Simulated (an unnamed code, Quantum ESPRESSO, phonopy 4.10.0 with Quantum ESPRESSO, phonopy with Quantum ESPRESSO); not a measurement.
# ErSi2 (P6/mmm): converging finite-displacement phonons

Aim: how the phonons of ErSi2 (P6/mmm) from displaced cells move with one setting.

Main program and level: Quantum ESPRESSO 7.5; DFT PBEsol, scalar-relativistic, plane waves, PseudoDojo norm-conserving, 4f in core pseudopotentials (first level).

### Step 1. The structure

It takes space group P6/mmm (No. 191, hexagonal). The conventional cell has a = 4.070 Å, b = 4.070 Å, c = 3.862 Å, α = 90.00°, β = 90.00°, γ = 120.00°. Nearest to Er lie 12 Si at 3.04 Å. Nearest to Si lie 3 Si at 2.35 Å and 6 Er at 3.04 Å. Farther neighbours are not listed.

### Step 2. A probe with smearing

A cheap run with smearing and empty bands tells whether the crystal has a gap, which sets the smearing width and the k meshes later on.

This step: DFT PBEsol, scalar-relativistic, plane waves, norm-conserving pseudopotentials, 4f in core (unnamed code).

Contents of input.yaml:

```yaml
crystal:
  lattice:
    - [4.07007061, 0.0, 0.0]
    - [-2.0350353, 3.52478454, 0.0]
    - [0.0, 0.0, 3.8615268]
  atoms:
    - { symbol: Er, position: [0.0, 0.0, 0.0] }
    - { symbol: Si, position: [0.66666667, 0.33333333, 0.5] }
    - { symbol: Si, position: [0.33333333, 0.66666667, 0.5] }
kpoints:
  mp_grid: { grid: [6, 6, 6] }
hamiltonian:
  xc: pbesol
  pseudopotentials:
    kind: nc
    paw: { Er: "pseudopotentials/pbe/nc/lanthanide_3plus/Er.nc.paw" }
scf:
  occupations: { method: gaussian, width: 0.1 }
output:
  forces: true
  stress: true
  eigenvalues: true
```

The run is started by

```console
$ dft run input.yaml --threads 2 --pin off --max-ram 5120MiB --backend cpu --events-out ev --progress --plain --runs-dir out
```

Numbers of over 12 decimals in the logs are rounded to 6 here.

The program printed:

```text
Warning: <dir> the record states the generating functional pbe (its physics header spells it `PBE`), which answers neither for hamiltonian.xc's functional nor for the pbesol family's — results may be inconsistent (PPs are generated against a specific XC)
Engine: dft, aarch64-unknown-linux-gnu
Pseudopotentials: kind: nc
Pseudopotential: Er, nc, valence charge 11, recommended cutoff 761.918815 eV (normal), <dir>
Pseudopotential: Si, nc, valence charge 4, recommended cutoff 489.804952 eV (normal), Si.nc.paw (PseudoDojo's, or run here from an input of PseudoDojo's: the run reads no file of this project's for it)
Functional definition: PBEsol
  exchange = pbesol_x
  correlation = pbesol_c
Crystal: 3 atoms, lattice volume = 55.398 Å³
Basis set: ecut = 761.918815 eV, 2651 PW (Γ), exchange–correlation on 80×80×72 points (8 copies of the dense FFT grid, shifted against one another)
[...]
E_ewald      = -1083.185537
  E_smearing   = -0.009416  (= −TS)
  E_closure    = -0.000000  (closes the sum)
  Σ components = -1457.474623   (vs F -1457.474623, Δ=0.00e0)
--- Forces (eV/Å), atoms counted from 1 ---
  atom   1  Er     0.00000000    -0.00000000     0.00000000
  atom   2  Si    -0.00000000     0.00000000     0.00000000
  atom   3  Si    -0.00000000    -0.00000000    -0.00000000
  max |Σ_I F_I| component: 2.22e-16 eV/Å
--- Stress (GPa, compression-positive) ---
       -2.511302       0.000000      -0.000000
       -0.000000      -2.511302      -0.000000
       -0.000000      -0.000000      -1.679290
  P = ⅓ Tr σ = -2.2340 GPa (-22.340 kbar)
--- Band table (eV; the first three rows and the last of 28) ---
  k-point 0: bands = [... 6 lower, 7.7284, 9.3532, 9.8420, 10.0145, 12.3167, 12.3167, 14.1534, 14.1534]
  k-point 1: bands = [... 6 lower, 7.9227, 7.9227, 10.2227, 11.3295, 11.3295, 11.5069, 14.3356, 14.3356]
  k-point 2: bands = [... 6 lower, 8.4240, 8.4240, 10.3492, 10.3492, 10.7733, 12.6663, 12.6663, 13.5087]
  k-point 27: bands = [... 6 lower, 6.3333, 8.1649, 8.1649, 12.0545, 13.8970, 13.8970, 15.6423, 15.9658]
[key lines of the parts left out:]
SCF converged after 7 iterations
Free energy (F): -1457.474623 eV
Fermi energy:    11.391002 eV
```

It took 1.5 s on 2 threads of Arm Neoverse V1, shared host; peak memory 0.33 GiB; 2.9 s of CPU time.

Numbers from this step:

```yaml
pressure: -2.234 GPa
volume_per_atom: 18.47 Å³
gap_on_the_k_mesh: 0 eV
```

No gap opens on this mesh, so smearing is kept; the start stands at -2.2 GPa.

### Step 3. The level's own cell, Quantum ESPRESSO PBEsol

A level has its own equilibrium cell, which is sought here. Plane waves with 4f in core potentials: the basis doesn't move with the atoms and converges with the cutoff.

This step: DFT PBEsol, scalar-relativistic, plane waves, PseudoDojo norm-conserving, 4f in core pseudopotentials (Quantum ESPRESSO 7.5).

Contents of relax.py:

```python
import os
import numpy as np
from ase.io import read, write
from ase.calculators.espresso import Espresso, EspressoProfile
from ase.constraints import FixSymmetry
from ase.optimize import BFGS
from ase.filters import FrechetCellFilter

def calculator(label):
    return Espresso(profile=EspressoProfile(command='mpirun -n 2 pw.x -nk 2', pseudo_dir=os.path.abspath('pseudo')), directory=label,
                    pseudopotentials={'Er': 'Er.upf', 'Si': 'Si.upf'}, kpts=(12, 12, 12),
                    input_data=dict(ecutwfc=58.0, ecutrho=232.0, occupations='smearing', smearing='fd', degauss=0.00735, conv_thr=1e-10,
                                    mixing_beta=0.7, electron_maxstep=200, tprnfor=True, tstress=True, input_dft='pbesol'))

atoms = read('POSCAR')
atoms.set_constraint(FixSymmetry(atoms, symprec=1e-3))
atoms.calc = calculator('relax')
opt = BFGS(FrechetCellFilter(atoms), trajectory='relax.traj')
if not opt.run(fmax=0.002, steps=80):
    raise RuntimeError('relaxation not converged')
print('cell', atoms.cell.cellpar().round(4), 'volume per atom', round(atoms.get_volume() / len(atoms), 4))
```

Contents of POSCAR:

```
Er Si
 1.0000000000000000
     4.0700706100000001    0.0000000000000000    0.0000000000000000
    -2.0350353000000001    3.5247845400000002    0.0000000000000000
     0.0000000000000000    0.0000000000000000    3.8615268000000000
 Er  Si 
   1   2
Direct
  0.0000000000000000  0.0000000000000000  0.0000000000000000
  0.6666666700000000  0.3333333299999999  0.5000000000000000
  0.3333333299999999  0.6666666699999999  0.5000000000000000
```

The run is started by

```console
$ python relax.py
```

The program printed:

```text

```

Hardware: 2 MPI ranks.

The run was cut off at its time limit.

No relaxed cell came of it, so the runs below take the starting cell.

### Step 4. Forces on displaced atoms, cutoff 18 Ry

At the zone centre all cells move alike, so single atoms of the unit cell are moved, by 0.02 Å along the few directions that symmetry leaves unlike. No relaxation ended before, so this is the starting cell.

Contents of forces.py:

```python
import os
import numpy as np
from ase.io import read, write
from ase.calculators.espresso import Espresso, EspressoProfile
from glob import glob

def calculator(label):
    return Espresso(profile=EspressoProfile(command='mpirun -n 2 pw.x -nk 2', pseudo_dir=os.path.abspath('pseudo')), directory=label,
                    pseudopotentials={'Er': 'Er.upf', 'Si': 'Si.upf'}, kpts=(12, 12, 12),
                    input_data=dict(ecutwfc=18.0, ecutrho=72.0, occupations='smearing', smearing='fd', degauss=0.00735, conv_thr=1e-10,
                                    mixing_beta=0.7, electron_maxstep=200, tprnfor=True, tstress=False, input_dft='pbesol'))

forces = []
for name in sorted(glob('POSCAR-*')):
    atoms = read(name, format='vasp')
    atoms.calc = calculator(name.replace('POSCAR', 'disp'))
    forces.append(atoms.get_forces())
    print(name, 'energy', round(atoms.get_potential_energy(), 6), 'eV  largest force', round(float(abs(forces[-1]).max()), 5), 'eV/A', flush=True)
np.save('forces.npy', np.array(forces))
```

POSCAR is that of step 3.

Contents of displace.py:

```python
import phonopy
from phonopy.interface.calculator import read_crystal_structure, write_supercells_with_displacements

cell, info = read_crystal_structure('POSCAR', interface_mode='vasp')
ph = phonopy.Phonopy(cell, supercell_matrix=[1, 1, 1], primitive_matrix='P')
ph.generate_displacements(distance=0.02)
write_supercells_with_displacements('vasp', ph.supercell, ph.supercells_with_displacements)
ph.save('phonopy_disp.yaml')
print(len(ph.supercells_with_displacements), 'displaced supercells of', len(ph.supercell), 'atoms')
```

The run is started by

```console
$ python displace.py
$ python forces.py
```

The program printed:

```text
POSCAR-001 energy -1454.051769 eV  largest force 0.11515 eV/A
POSCAR-002 energy -1454.051637 eV  largest force 0.14404 eV/A
```

The largest force components lie between 0.12 and 0.14 eV/Å.

### Step 5. Force constants by phonopy, cutoff 18 Ry

Forces over shifts give the constants, symmetry fills in the rest, and the drift of the forces is removed so that the acoustic modes vanish at Γ.

Contents of phonons.py:

```python
import numpy as np
import phonopy

ph = phonopy.load('phonopy_disp.yaml', produce_fc=False, is_nac=False)
f = np.load('forces.npy')
ph.forces = f - f.mean(axis=1, keepdims=True)
ph.produce_force_constants()
ph.symmetrize_force_constants()
ph.run_qpoints([[0, 0, 0]])
print('THz', np.round(ph.qpoints.frequencies[0], 3))
ph.set_irreps([0, 0, 0], degeneracy_tolerance=0.05)
ph.show_irreps()
```

The run is started by

```console
$ python phonons.py
```

The program printed:

```text
THz [ 0.     0.     0.     3.659  4.648  4.648  6.973 12.514 12.514]

-------------------------------
  Irreducible representations
-------------------------------
q-point: [0. 0. 0.]
Point group: 6/mmm
Point group at q-point: 6/mmm

Original rotation matrices:

     1         2         3         4         5         6
 --------  --------  --------  --------  --------  --------
  1  0  0  -1  0  0   1 -1  0  -1  1  0   0 -1  0   0  1  0
  0  1  0   0 -1  0   1  0  0  -1  0  0   1 -1  0  -1  1  0
  0  0  1   0  0 -1   0  0  1   0  0 -1   0  0  1   0  0 -1

     7         8         9        10        11        12
 --------  --------  --------  --------  --------  --------
 -1  0  0   1  0  0  -1  1  0   1 -1  0   0  1  0   0 -1  0
  0 -1  0   0  1  0  -1  0  0   1  0  0  -1  1  0   1 -1  0
  0  0  1   0  0 -1   0  0  1   0  0 -1   0  0  1   0  0 -1

    13        14        15        16        17        18
 --------  --------  --------  --------  --------  --------
  0 -1  0   0  1  0  -1  0  0   1  0  0  -1  1  0   1 -1  0
 -1  0  0   1  0  0  -1  1  0   1 -1  0   0  1  0   0 -1  0
  0  0 -1   0  0  1   0  0 -1   0  0  1   0  0 -1   0  0  1

    19        20        21        22        23        24
 --------  --------  --------  --------  --------  --------
  0  1  0   0 -1  0   1  0  0  -1  0  0   1 -1  0  -1  1  0
  1  0  0  -1  0  0   1 -1  0  -1  1  0   0 -1  0   0  1  0
  0  0 -1   0  0  1   0  0 -1   0  0  1   0  0 -1   0  0  1

Transformation matrix:

 1.000  0.000  0.000
 0.000  1.000  0.000
 0.000  0.000  1.000

Rotation matrices after transformation matrix:

     E         i        C6        S3        C3        S6
 --------  --------  --------  --------  --------  --------
  1  0  0  -1  0  0   1 -1  0  -1  1  0   0 -1  0   0  1  0
  0  1  0   0 -1  0   1  0  0  -1  0  0   1 -1  0  -1  1  0
  0  0  1   0  0 -1   0  0  1   0  0 -1   0  0  1   0  0 -1

    C2        sgh       C3        S6        C6        S3
 --------  --------  --------  --------  --------  --------
 -1  0  0   1  0  0  -1  1  0   1 -1  0   0  1  0   0 -1  0
  0 -1  0   0  1  0  -1  0  0   1  0  0  -1  1  0   1 -1  0
  0  0  1   0  0 -1   0  0  1   0  0 -1   0  0  1   0  0 -1

   C2''       sgv       C2'       sgd      C2''       sgv
 --------  --------  --------  --------  --------  --------
  0 -1  0   0  1  0  -1  0  0   1  0  0  -1  1  0   1 -1  0
 -1  0  0   1  0  0  -1  1  0   1 -1  0   0  1  0   0 -1  0
  0  0 -1   0  0  1   0  0 -1   0  0  1   0  0 -1   0  0  1

    C2'       sgd      C2''       sgv       C2'       sgd
 --------  --------  --------  --------  --------  --------
  0  1  0   0 -1  0   1  0  0  -1  0  0   1 -1  0  -1  1  0
  1  0  0  -1  0  0   1 -1  0  -1  1  0   0 -1  0   0  1  0
  0  0 -1   0  0  1   0  0 -1   0  0  1   0  0 -1   0  0  1

Character table:

  1 (  -0.000): Not found. Try adjusting tolerance value in IRREPS.
    ( 3,   0.0) ( 3, 180.0) ( 2,   0.0) ( 2, 180.0) ( 0,   0.0) ( 0,   0.0)
    ( 1, 180.0) ( 1,   0.0) ( 0,   0.0) ( 0,   0.0) ( 2,   0.0) ( 2, 180.0)
    ( 1, 180.0) ( 1,   0.0) ( 1, 180.0) ( 1,   0.0) ( 1, 180.0) ( 1,   0.0)
    ( 1, 180.0) ( 1,   0.0) ( 1, 180.0) ( 1,   0.0) ( 1, 180.0) ( 1,   0.0)

  4 (   3.659): B1g
    ( 1,   0.0) ( 1,   0.0) ( 1, 180.0) ( 1, 180.0) ( 1,   0.0) ( 1,   0.0)
    ( 1, 180.0) ( 1, 180.0) ( 1,   0.0) ( 1,   0.0) ( 1, 180.0) ( 1, 180.0)
    ( 1, 180.0) ( 1, 180.0) ( 1,   0.0) ( 1,   0.0) ( 1, 180.0) ( 1, 180.0)
    ( 1,   0.0) ( 1,   0.0) ( 1, 180.0) ( 1, 180.0) ( 1,   0.0) ( 1,   0.0)

  5 (   4.648): E1u
    ( 2,   0.0) ( 2, 180.0) ( 1,   0.0) ( 1, 180.0) ( 1, 180.0) ( 1,   0.0)
    ( 2, 180.0) ( 2,   0.0) ( 1, 180.0) ( 1,   0.0) ( 1,   0.0) ( 1, 180.0)
    ( 0,   0.0) ( 0,   0.0) ( 0,   0.0) ( 0,   0.0) ( 0,   0.0) ( 0,   0.0)
    ( 0,   0.0) ( 0,   0.0) ( 0,   0.0) ( 0,   0.0) ( 0,   0.0) ( 0,   0.0)

  7 (   6.973): A2u
    ( 1,   0.0) ( 1, 180.0) ( 1,   0.0) ( 1, 180.0) ( 1,   0.0) ( 1, 180.0)
    ( 1,   0.0) ( 1, 180.0) ( 1,   0.0) ( 1, 180.0) ( 1,   0.0) ( 1, 180.0)
    ( 1, 180.0) ( 1,   0.0) ( 1, 180.0) ( 1,   0.0) ( 1, 180.0) ( 1,   0.0)
    ( 1, 180.0) ( 1,   0.0) ( 1, 180.0) ( 1,   0.0) ( 1, 180.0) ( 1,   0.0)

  8 (  12.514): E2g
    ( 2,   0.0) ( 2,   0.0) ( 1, 180.0) ( 1, 180.0) ( 1, 180.0) ( 1, 180.0)
    ( 2,   0.0) ( 2,   0.0) ( 1, 180.0) ( 1, 180.0) ( 1, 180.0) ( 1, 180.0)
    ( 0,   0.0) ( 0,   0.0) ( 0,   0.0) ( 0,   0.0) ( 0,   0.0) ( 0,   0.0)
    ( 0,   0.0) ( 0,   0.0) ( 0,   0.0) ( 0,   0.0) ( 0,   0.0) ( 0,   0.0)
```

Numbers from this step:

```yaml
highest_optical_zone_centre_mode_no_lo_to_term: 417.4 cm⁻¹
lowest_optical_zone_centre_mode: 122.0 cm⁻¹
```

No LO-TO term; unit eigenvectors of the mass-weighted matrix. The modes at Γ (shares of kinetic energy by element, %):

| mode | frequency (cm⁻¹) | Er % | Si % |
| --- | --- | --- | --- |
| 1 | 0.0 | 75 | 25 |
| 2 | 0.0 | 75 | 25 |
| 3 | 0.0 | 75 | 25 |
| 4 | 122.0 | 0 | 100 |
| 5 | 155.0 | 25 | 75 |
| 6 | 155.0 | 25 | 75 |
| 7 | 232.6 | 25 | 75 |
| 8 | 417.4 | 0 | 100 |
| 9 | 417.4 | 0 | 100 |

Displacements in mode 4 (122.0 cm⁻¹), the largest set to 1:
```
Er1  0.00  0.00  0.00
Si2  0.00  0.00  1.00
Si3  0.00  0.00 -1.00
```

Displacements in mode 5 (155.0 cm⁻¹), the largest set to 1:
```
Er1  0.00 -0.34  0.00
Si2  0.00  1.00  0.00
Si3  0.00  1.00  0.00
```

The lowest optical mode at Γ lies at 122 cm⁻¹.

### Step 6. Forces on displaced atoms, cutoff 26 Ry

The cutoff sets the plane-wave basis or, with atomic orbitals, the real-space grid on which the energy ripples as atoms move; second derivatives magnify both errors, so it is scanned. No relaxation ended before, so this is the starting cell.

forces.py: that of step 4 with these lines changed.

```diff
@@ -9,3 +9,3 @@
                     pseudopotentials={'Er': 'Er.upf', 'Si': 'Si.upf'}, kpts=(12, 12, 12),
-                    input_data=dict(ecutwfc=18.0, ecutrho=72.0, occupations='smearing', smearing='fd', degauss=0.00735, conv_thr=1e-10,
+                    input_data=dict(ecutwfc=26.0, ecutrho=104.0, occupations='smearing', smearing='fd', degauss=0.00735, conv_thr=1e-10,
                                     mixing_beta=0.7, electron_maxstep=200, tprnfor=True, tstress=False, input_dft='pbesol'))
```

POSCAR is that of step 4.

displace.py is that of step 4.

The run is started by

```console
$ python displace.py
$ python forces.py
```

The program printed:

```text
POSCAR-001 energy -1456.204144 eV  largest force 0.11505 eV/A
POSCAR-002 energy -1456.204012 eV  largest force 0.14473 eV/A
```

The largest force components lie between 0.12 and 0.14 eV/Å.

### Step 7. Force constants by phonopy, cutoff 26 Ry

phonons.py is that of step 5.

The run is started by

```console
$ python phonons.py
```

The program printed:

```text
THz [-0.    -0.     0.     3.734  4.7    4.7    6.969 12.533 12.533]

-------------------------------
  Irreducible representations
-------------------------------
q-point: [0. 0. 0.]
Point group: 6/mmm
Point group at q-point: 6/mmm

Original rotation matrices:

     1         2         3         4         5         6
 --------  --------  --------  --------  --------  --------
  1  0  0  -1  0  0   1 -1  0  -1  1  0   0 -1  0   0  1  0
  0  1  0   0 -1  0   1  0  0  -1  0  0   1 -1  0  -1  1  0
  0  0  1   0  0 -1   0  0  1   0  0 -1   0  0  1   0  0 -1

     7         8         9        10        11        12
 --------  --------  --------  --------  --------  --------
[...]
13        14        15        16        17        18
 --------  --------  --------  --------  --------  --------
[...]
19        20        21        22        23        24
[...]
Transformation matrix:

 1.000  0.000  0.000
 0.000  1.000  0.000
 0.000  0.000  1.000

Rotation matrices after transformation matrix:

     E         i        C6        S3        C3        S6
[...]
C2        sgh       C3        S6        C6        S3
[...]
C2''       sgv       C2'       sgd      C2''       sgv
 --------  --------  --------  --------  --------  --------
[...]
C2'       sgd      C2''       sgv       C2'       sgd
 --------  --------  --------  --------  --------  --------
[...]
1  0  0  -1  0  0   1 -1  0  -1  1  0   0 -1  0   0  1  0
  0  0 -1   0  0  1   0  0 -1   0  0  1   0  0 -1   0  0  1

Character table:

  1 (  -0.000): Not found. Try adjusting tolerance value in IRREPS.
    ( 3,   0.0) ( 3, 180.0) ( 2,   0.0) ( 2, 180.0) ( 0,   0.0) ( 0,   0.0)
    ( 1, 180.0) ( 1,   0.0) ( 0,   0.0) ( 0,   0.0) ( 2,   0.0) ( 2, 180.0)
    ( 1, 180.0) ( 1,   0.0) ( 1, 180.0) ( 1,   0.0) ( 1, 180.0) ( 1,   0.0)
[...]
4 (   3.734): B1g
[...]
5 (   4.700): E1u
[...]
7 (   6.969): A2u
[...]
8 (  12.533): E2g
[...]
( 0,   0.0) ( 0,   0.0) ( 0,   0.0) ( 0,   0.0) ( 0,   0.0) ( 0,   0.0)
    ( 0,   0.0) ( 0,   0.0) ( 0,   0.0) ( 0,   0.0) ( 0,   0.0) ( 0,   0.0)
```

The highest optical mode goes from 417.4 cm⁻¹ in the first run to 418.1 cm⁻¹ in the same cell.

### Step 8. Side by side: Quantum ESPRESSO PBEsol PseudoDojo 18 and Quantum ESPRESSO PBEsol PseudoDojo 26

Modes are matched by rank at each shared wavevector, so modes of unlike symmetry can be paired where their order differs.

Worked out from the results:

```yaml
root_mean_square_difference: 1.48 cm⁻¹
largest_difference: 2.51 cm⁻¹
```

Mode numbers are those of the first run; the acoustic modes at Γ are left out. Frequencies side by side, by row:

| q (reciprocal lattice) | mode | Quantum ESPRESSO PBEsol PseudoDojo 18 (cm⁻¹) | Quantum ESPRESSO PBEsol PseudoDojo 26 (cm⁻¹) |
| --- | --- | --- | --- |
| 0 0 0 | 4 | 122 | 124.6 |
| 0 0 0 | 5 | 155 | 156.8 |
| 0 0 0 | 6 | 155 | 156.8 |
| 0 0 0 | 7 | 232.6 | 232.5 |
| 0 0 0 | 8 | 417.4 | 418.1 |
| 0 0 0 | 9 | 417.4 | 418.1 |

The largest difference on the solved modes is 2.5 cm⁻¹, 0.60 % of the first level's highest frequency.

### Step 9. Forces on displaced atoms, cutoff 35 Ry

No relaxation ended before, so this is the starting cell.

forces.py: that of step 6 with these lines changed.

```diff
@@ -9,3 +9,3 @@
                     pseudopotentials={'Er': 'Er.upf', 'Si': 'Si.upf'}, kpts=(12, 12, 12),
-                    input_data=dict(ecutwfc=26.0, ecutrho=104.0, occupations='smearing', smearing='fd', degauss=0.00735, conv_thr=1e-10,
+                    input_data=dict(ecutwfc=35.0, ecutrho=140.0, occupations='smearing', smearing='fd', degauss=0.00735, conv_thr=1e-10,
                                     mixing_beta=0.7, electron_maxstep=200, tprnfor=True, tstress=False, input_dft='pbesol'))
```

POSCAR is that of step 6.

displace.py is that of step 6.

The run is started by

```console
$ python displace.py
$ python forces.py
```

The program printed:

```text
POSCAR-001 energy -1457.297043 eV  largest force 0.1139 eV/A
POSCAR-002 energy -1457.296904 eV  largest force 0.14434 eV/A
```

The largest force components lie between 0.11 and 0.14 eV/Å.

(Continued in part 2 of 2.)

[Host names and launcher messages were left out of these logs when they were recorded.]

[Logs are printed without paths, hosts, clocks, repeated set-up lines and the standing remarks that a program may print on its own settings, such as how far it seeks lower states.]

[Hosts, paths, dates, database ids (printed as entryN), source tags and the programs' standing remarks are cut or masked in the printed files.]
